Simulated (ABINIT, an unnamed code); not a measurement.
## CaC2 (C2/m): changed settings of a GW run in ABINIT

A base run on CaC2 (C2/m), then changed inputs.

Program: ABINIT 10.8.3. Level of theory: LDA and many-body steps on it, plane waves. Results are calculated unless marked as measured.

## (1) Set-up

Symmetry: C2/m, No. 12, monoclinic system. The conventional cell has a = 7.158 Å, b = 3.831 Å, c = 7.416 Å, α = 90.00°, β = 106.97°, γ = 90.00°. Ca has 9 C at 2.57 to 2.92 Å nearest. Nearest to C lie 1 C at 1.25 Å and 4 Ca at 2.61 to 2.77 Å. Nearest to C lie 1 C at 1.25 Å and 5 Ca at 2.57 to 2.92 Å. Farther neighbours are not listed.

The cell and positions are those that the Materials Project relaxed with its own functionals (PBE, PBE+U or r2SCAN), kept fixed.

## (2) Screening, 4×4×2 mesh, 136 bands, screening to 141.5 eV

This step: ABINIT 10.8.3; RPA screening on LDA, plane waves, norm-conserving pseudopotentials.

The RPA dielectric matrix is built and inverted for each q.

Input file run.abi:

```
acell 3*1.0 Angstrom
rprim 
  3.578898933300 -1.915293625000 -0.000000000000
  3.578898933300 1.915293625000 0.000000000000
  -2.164249283300 0.000000000000 7.092929654600
ntypat 2
znucl 20 6
natom 6
typat 1 1 2 2 2 2
xred 
  0.797409330000 0.797409330000 0.753510350000
  0.202590670000 0.202590670000 0.246489650000
  0.079222430000 0.079222430000 0.564307530000
  0.920777570000 0.920777570000 0.435692470000
  0.451857890000 0.451857890000 0.058250210000
  0.548142110000 0.548142110000 0.941749790000
pp_dirpath "pseudos"
pseudos "Ca.upf, C.upf"
ecut 37
ngkpt 4 4 2
nshiftk 1
shiftk 0 0 0
kptopt 1
chksymbreak 0
istwfk *1
occopt 1
irdwfk 1
optdriver 3
nband 136
ecuteps 5.2
inclvkb 2
awtr 1
symchi 1
indata_prefix "in"
outdata_prefix "out"
tmpdata_prefix "tmp"
```

The run is started by

```console
OMP_NUM_THREADS=1 mpirun -n 4 abinit run.abi > log
```

What it wrote:

```text
.Version 10.8.3 of ABINIT. v10.8.2 released Aug 2026.

 Symmetries : space group C2/m (# 12); Bravais mC (1-face-center monocl.)
[... echo of the input left out ...]
== DATASET  1 ==================================================================
-   mpi_nproc: 4, omp_nthreads: 1 (-1 if OMP is not activated)

--- !DatasetInfo
iteration_state: {dtset: 1, }
dimensions: {natom: 6, nkpt: 14, mband: 136, nsppol: 1, nspinor: 1, nspden: 1, mpw: 7080, }
cutoff_energies: {ecut:  37.0, pawecutdg:  -1.0, }
electrons: {nelect:   3.60000000E+01, charge:   0.00000000E+00, occopt:   1.00000000E+00, tsmear:   1.00000000E-02, }

 SCREENING: Calculation of the susceptibility and dielectric matrices

 Based on a program developped by R.W. Godby, V. Olevano, G. Onida, and L. Reining.
 Incorporated in ABINIT by V. Olevano, G.-M. Rignanese, and M. Torrent.
.Using double precision arithmetic ; gwpc =  8

[... cell and pseudopotentials left out ...]
--------------------------------------------------------------------------------

 ==== K-mesh for the wavefunctions ====
 Number of points in the irreducible wedge :    14
[... list of points left out ...]
 Together with  4 symmetry operations and time-reversal symmetry
 yields    32 points in the full Brillouin Zone.

 ==== Q-mesh for the screening function ====
 Number of points in the irreducible wedge :    14
[... list of points left out ...]
 Together with  4 symmetry operations and time-reversal symmetry
 yields    32 points in the full Brillouin Zone.

 setmesh: FFT mesh size selected  =    27x   27x   54
          total number of points  =        39366

 vcoul_init : cutoff-mode = AUXILIARY_FUNCTION
 q-points for optical limit:   1
     1)      0.000010    0.000020    0.000030

- screening: taking advantage of time-reversal symmetry
- Maximum band index for partially occupied states nbvw = 18
- Remaining bands to be divided among processors   nbcw = 118
- Number of bands treated by each node ~29

 Number of electrons calculated from density =   36.0000; Expected =   36.0000
 average of density, n =  0.054861
 r_s =    1.6326
 omega_plasma =   22.5938 [eV]

 calculating chi0 at frequencies [eV] :
  1    0.000000E+00    0.000000E+00
  2    0.000000E+00    2.259375E+01

--------------------------------------------------------------------------------
  q-point number  1        q = ( 0.000000, 0.000000, 0.000000) [r.l.u.]
--------------------------------------------------------------------------------
[... chi0 elements left out ...]
 For q-point:  0.000010 0.000020 0.000030
  dielectric constant =   3.8873
  dielectric constant without local fields =   4.7886

  Average fulfillment of the sum rule on Im[epsilon] for q-point    1 :     68.14  [%]
[... wings left out ...]
  q-point number  2        q = ( 0.250000, 0.000000, 0.000000) [r.l.u.]
--------------------------------------------------------------------------------
[... chi0 elements left out ...]
  Average fulfillment of the sum rule on Im[epsilon] for q-point    2 :     72.92  [%]

 [... 12 further q-points ...]
```

Wall time 2.7 min (4 MPI ranks of Arm Neoverse V1, shared host); peak memory 2.4 GiB; 11 min of CPU time.

This step gave:

| Quantity | Value |
| --- | --- |
| ε∞ with local fields, on this mesh, along the program's q direction | 3.887 |
| the same without local fields | 4.789 |
| plasma frequency | 22.59 eV |
| plane waves in the screening matrix | 361 |

Local fields lower ε∞ by 19 %. On a Γ-centred mesh this coarse the value itself is usually too large, while a short band sum pulls it down.

## (3) Base

The self-energy is evaluated for the states that the input lists, and the levels follow from it, in one-shot runs by the linearised quasiparticle equation.

This step: G0W0 on LDA, plane waves, norm-conserving pseudopotentials.

Changes to run.abi since step 2:

```diff
@@ -27,8 +27,19 @@
 irdwfk 1
-optdriver 3
+optdriver 4
 nband 136
+gwcalctyp 0
+ecutsigx 37
+symsigma 1
+nkptgw 3
+kptgw 
+  0.5000000000 0.5000000000 0.5000000000
+  0.5000000000 0.0000000000 0.5000000000
+  0.0000000000 0.0000000000 0.0000000000
+bdgw 
+  17 20
+  17 20
+  17 20
 ecuteps 5.2
-inclvkb 2
-awtr 1
-symchi 1
+irdscr 1
+ppmodel 1
 indata_prefix "in"
```

What it wrote:

```text
.Version 10.8.3 of ABINIT. v10.8.2 released Aug 2026.

 Symmetries : space group C2/m (# 12); Bravais mC (1-face-center monocl.)
[... echo of the input left out ...]
== DATASET  1 ==================================================================
-   mpi_nproc: 4, omp_nthreads: 1 (-1 if OMP is not activated)

--- !DatasetInfo
iteration_state: {dtset: 1, }
dimensions: {natom: 6, nkpt: 14, mband: 136, nsppol: 1, nspinor: 1, nspden: 1, mpw: 7080, }
cutoff_energies: {ecut:  37.0, pawecutdg:  -1.0, }
electrons: {nelect:   3.60000000E+01, charge:   0.00000000E+00, occopt:   1.00000000E+00, tsmear:   1.00000000E-02, }

 SIGMA: Calculation of the GW corrections

 Based on a program developped by R.W. Godby, V. Olevano, G. Onida, and L. Reining.
 Incorporated in ABINIT by V. Olevano, G.-M. Rignanese, and M. Torrent.
.Using double precision arithmetic ; gwpc =  8

[... cell and pseudopotentials left out ...]
--------------------------------------------------------------------------------

 ==== K-mesh for the wavefunctions ====
 Number of points in the irreducible wedge :    14
[... list of points left out ...]
 Together with  4 symmetry operations and time-reversal symmetry
 yields    32 points in the full Brillouin Zone.

 ==== Q-mesh for screening function ====
 Number of points in the irreducible wedge :    14
[... list of points left out ...]
 Together with  4 symmetry operations and time-reversal symmetry
 yields    32 points in the full Brillouin Zone.

 vcoul_init : cutoff-mode = AUXILIARY_FUNCTION
 q-points for optical limit:   1
     1)      0.000010    0.000020    0.000030
 setmesh: FFT mesh size selected  =    45x   45x   75
          total number of points  =       151875

 Number of electrons calculated from density =   36.0000; Expected =   36.0000
 average of density, n =  0.054861
 r_s =    1.6326
 omega_plasma =   22.5938 [eV]

 === KS Band Gaps ===
  >>>> For spin  1
   Minimum direct gap =   2.6197 [eV], located at k-point      :   0.5000  0.0000  0.5000
   Fundamental gap    =   2.1803 [eV], Top of valence bands at :   0.5000  0.5000  0.5000
                                       Bottom of conduction at :   0.5000  0.0000  0.5000
 SIGMA fundamental parameters:
 PLASMON POLE MODEL  1
 number of plane-waves for SigmaX                 7077
 number of plane-waves for SigmaC and W            361
 number of plane-waves for wavefunctions          7077
 number of bands                                   136
 number of independent spin polarizations            1
 number of spinorial components                      1
 number of k-points in IBZ                          14
 number of q-points in IBZ                          14
 number of symmetry operations                       4
 number of k-points in BZ                           32
 number of q-points in BZ                           32
 number of frequencies for dSigma/dE                 9
 frequency step for dSigma/dE [eV]                0.25
 number of omega for Sigma on real axis              0
 max omega for Sigma on real axis  [eV]           0.00
 zcut for avoiding poles [eV]                     0.10

 EPSILON^-1 parameters (SCR file):
 dimension of the eps^-1 matrix on file            361
 dimension of the eps^-1 matrix used               361
 number of plane-waves for wavefunctions          7077
 number of bands                                   136
 number of q-points in IBZ                          14
 number of frequencies                               2
 number of real frequencies                          1
 number of imag frequencies                          1

 matrix elements of self-energy operator (all in [eV])

 Perturbative Calculation

--- !SelfEnergy_ee
iteration_state: {dtset: 1, }
kpoint     : [   0.500,    0.500,    0.500, ]
spin       : 1
KS_gap     :    4.447
QP_gap     :    6.867
Delta_QP_KS:    2.419
data: !SigmaeeData |
     Band     E0 <VxcDFT>   SigX SigC(E0)      Z dSigC/dE  Sig(E)    E-E0       E
       17   2.125 -14.384 -18.291   3.030   0.775  -0.291 -15.064  -0.680   1.445
       18   2.227 -14.478 -18.438   3.129   0.775  -0.290 -15.122  -0.644   1.584
       19   6.674 -11.734  -5.640  -3.941   0.825  -0.213  -9.959   1.776   8.450
       20   7.149 -11.508  -5.717  -3.866   0.823  -0.214  -9.923   1.585   8.734

--- !SelfEnergy_ee
iteration_state: {dtset: 1, }
kpoint     : [   0.500,    0.000,    0.500, ]
spin       : 1
KS_gap     :    2.620
QP_gap     :    4.669
Delta_QP_KS:    2.049
data: !SigmaeeData |
     Band     E0 <VxcDFT>   SigX SigC(E0)      Z dSigC/dE  Sig(E)    E-E0       E
       17   1.666 -13.992 -18.173   3.226   0.773  -0.293 -14.730  -0.738   0.928
       18   1.788 -14.117 -18.293   3.268   0.773  -0.294 -14.819  -0.702   1.086
[...]
--- !SelfEnergy_ee
iteration_state: {dtset: 1, }
kpoint     : [   0.000,    0.000,    0.000, ]
spin       : 1
KS_gap     :    3.342
QP_gap     :    5.609
Delta_QP_KS:    2.267
data: !SigmaeeData |
     Band     E0 <VxcDFT>   SigX SigC(E0)      Z dSigC/dE  Sig(E)    E-E0       E
[...]
18   1.958 -13.933 -16.654   1.843   0.781  -0.280 -14.619  -0.686   1.272
       19   5.300 -11.853  -6.579  -3.332   0.814  -0.228 -10.272   1.581   6.880
       20   6.204 -12.931  -7.276  -3.463   0.809  -0.236 -11.158   1.773   7.977

== END DATASET(S) ==============================================================
================================================================================

 -outvars: echo values of variables after computation  --------
           etotal      0.0000000000E+00
            nband         136
             nkpt          14
          spgroup          12
 [... the other variables as echoed above ...]

 Calculation completed.
```

Elapsed: 46 s, on 4 MPI ranks; peak memory 2.2 GiB.

This step gave:

```yaml
g0w0_gap_on_the_points_computed: 4.171 eV
starting_gap_on_the_mesh: 2.180 eV
k_of_the_valence_top: 0.5, 0.5, 0.5
k_of_the_conduction_bottom: 0.5, 0, 0.5
z_at_the_valence_top: 0.775
z_at_the_conduction_bottom: 0.82
least_direct_g0w0_gap_on_the_computed_points: 4.669 eV
```

The gap on the mesh goes from 2.18 eV to 4.17 eV, a correction of +1.99 eV.

## (4) More bands than the file holds

Changes to run.abi since step 3:

```diff
@@ -28,3 +28,3 @@
 optdriver 4
-nband 136
+nband 924
 gwcalctyp 0
```

What it wrote:

```text
.Version 10.8.3 of ABINIT. v10.8.2 released Aug 2026.

 Symmetries : space group C2/m (# 12); Bravais mC (1-face-center monocl.)
================================================================================
 Values of the parameters that define the memory need of the present run
     intxc =       0    ionmov =       0      iscf =       7    lmnmax =       6
     lnmax =       6     mgfft =      80  mpssoang =       3    mqgrid =    3671
     natom =       6  nloc_mem =       1    nspden =       1   nspinor =       1
    nsppol =       1      nsym =       4    n1xccc =    2501    ntypat =       2
    occopt =       1   xclevel =       1
-    mband =         924        mffmem =           1         mkmem =           4
       mpw =        7080          nfft =      162000          nkpt =          14
================================================================================
  Rough estimation (10% accuracy) of disk space for files :
================================================================================

--------------------------------------------------------------------------------
------------- Echo of variables that govern the present computation ------------
--------------------------------------------------------------------------------
 -outvars: echo values of preprocessed input variables --------
            acell      1.8897261259E+00  1.8897261259E+00  1.8897261259E+00 Bohr

             bdgw          17      20      17      20      17      20
      chksymbreak           0
             ecut      3.70000000E+01 Hartree
          ecuteps      5.20000000E+00 Hartree
         ecutsigx      3.70000000E+01 Hartree
          ecutwfn      3.70000000E+01 Hartree
-          fftalg         312
           irdscr           1
           irdwfk           1

[...]
SIGMA: Calculation of the GW corrections

 Based on a program developped by R.W. Godby, V. Olevano, G. Onida, and L. Reining.
 Incorporated in ABINIT by V. Olevano, G.-M. Rignanese, and M. Torrent.
.Using double precision arithmetic ; gwpc =  8

 Real(R)+Recip(G) space primitive vectors, cartesian coordinates (Bohr,Bohr^-1):
 R(1)=  6.7631388 -3.6193804  0.0000000  G(1)=  0.0739302 -0.1381452  0.0225581
 R(2)=  6.7631388  3.6193804  0.0000000  G(2)=  0.0739302  0.1381452  0.0225581
 R(3)= -4.0898384  0.0000000 13.4036945  G(3)=  0.0000000  0.0000000  0.0746063
 Unit cell volume ucvol=  6.5620124E+02 bohr^3
 Angles (23,13,12)=  1.04910737E+02  1.04910737E+02  5.63080668E+01 degrees

--- Pseudopotential description ------------------------------------------------
- Ca Generated using ONCVPSP code by D. R. Hamann
- 20.00000  10.00000  180309                  znucl, zion, pspdat
12 -1012 2 -1 1724                            pspcod,pspxc,lmax,lloc,mmax
     nproj     2     2     2
  pspatm : epsatm=   12.51424511
         --- l  ekb(1:nproj) -->
[...]
pspatm: atomic psp has been read  and splines computed

- C Generated using ONCVPSP code by D. R. Hamann
-  6.00000   4.00000  180309                  znucl, zion, pspdat
12 -1012 1 -1 1234                            pspcod,pspxc,lmax,lloc,mmax
     nproj     2     2     0
  pspatm : epsatm=    4.35103003
         --- l  ekb(1:nproj) -->
             0    6.431505    0.400560
             1   -4.185684   -0.892924
 pspatm: atomic psp has been read  and splines computed

   1.52757397E+03                                ecore*ucvol(ha*bohr**3)
--------------------------------------------------------------------------------

--- !ERROR
message: |
    Number of bands stored WFK file is less than required.
    WFK mband: 338, self-energy nband: 924

--- !ERROR
message: |
    Number of bands stored WFK file is less than required.
    WFK mband: 338, self-energy nband: 924

--- from the log ---
Number of bands stored WFK file is less than required.
    WFK mband: 338, self-energy nband: 924
```

The job ended after 2.3 s (4 MPI ranks; peak memory 0.05 GiB).

The run stopped with an error after 2.3 s.

The program's words: Number of bands stored WFK file is less than required. WFK mband: 338, self-energy nband: 924

The fault put into this input: more bands than the file holds.

## (5) The runs together

Times are wall times on 4 MPI ranks of Arm Neoverse V1, shared host, good to a factor of about two. A run's time includes the screening step that it read.

| run | mesh | bands | screening cutoff (eV) | DFT gap (eV) | gap on the mesh (eV) | direct (eV) | ε∞ used | time |
| --- | --- | --- | --- | --- | --- | --- | --- | --- |
| base | 4×4×2 | 136 | 141.5 | 2.180 | 4.171 | 4.669 | 3.89 | 3.5 min |

## (6) What came out

| Item | Value |
| --- | --- |
| base | 4.171 eV |
| known limits | not at the basis limit; coarse k mesh |

**Reading.** Bands and cutoff are finite, so the gap is not at the basis limit. The miss can reach some tenths of an eV and take either sign; the mesh is an error of its own. In the G0W0 run levels were corrected at 3 k points alone, so a gap called «on the mesh» is the least over those, and an edge elsewhere would be missed. A denser mesh or path gives a starting gap of 2.11 eV: the GW mesh misses a band edge, so its gaps are not the fundamental one. The 4×4×2 mesh is coarse for this cell, which bears on the long-range parts of exchange and screening.

[Paths, hosts, dates, memory and timing lines, banners, echoed tables and standing remarks are left out of the program output.]

[Logs are printed without paths, hosts, clocks, repeated set-up lines and the standing remarks that a program may print on its own settings, such as how far it seeks lower states.]

[Runs of the session that timed out or met a known fault of the program may be left out.]

[Hosts, paths, dates, database ids (printed as entryN), source tags and the programs' standing remarks are cut or masked in the printed files.]

[G0W0 gaps are taken among the corrected bands and points alone; a level outside them can change the order at an edge.]

[Where the unnamed code stands beside ABINIT at settings called matched, ABINIT's density can come from a denser mesh and the files from another edition; pairs whose starting gaps differed by over 0.03 eV were left out, so agreement reads better than it is.]
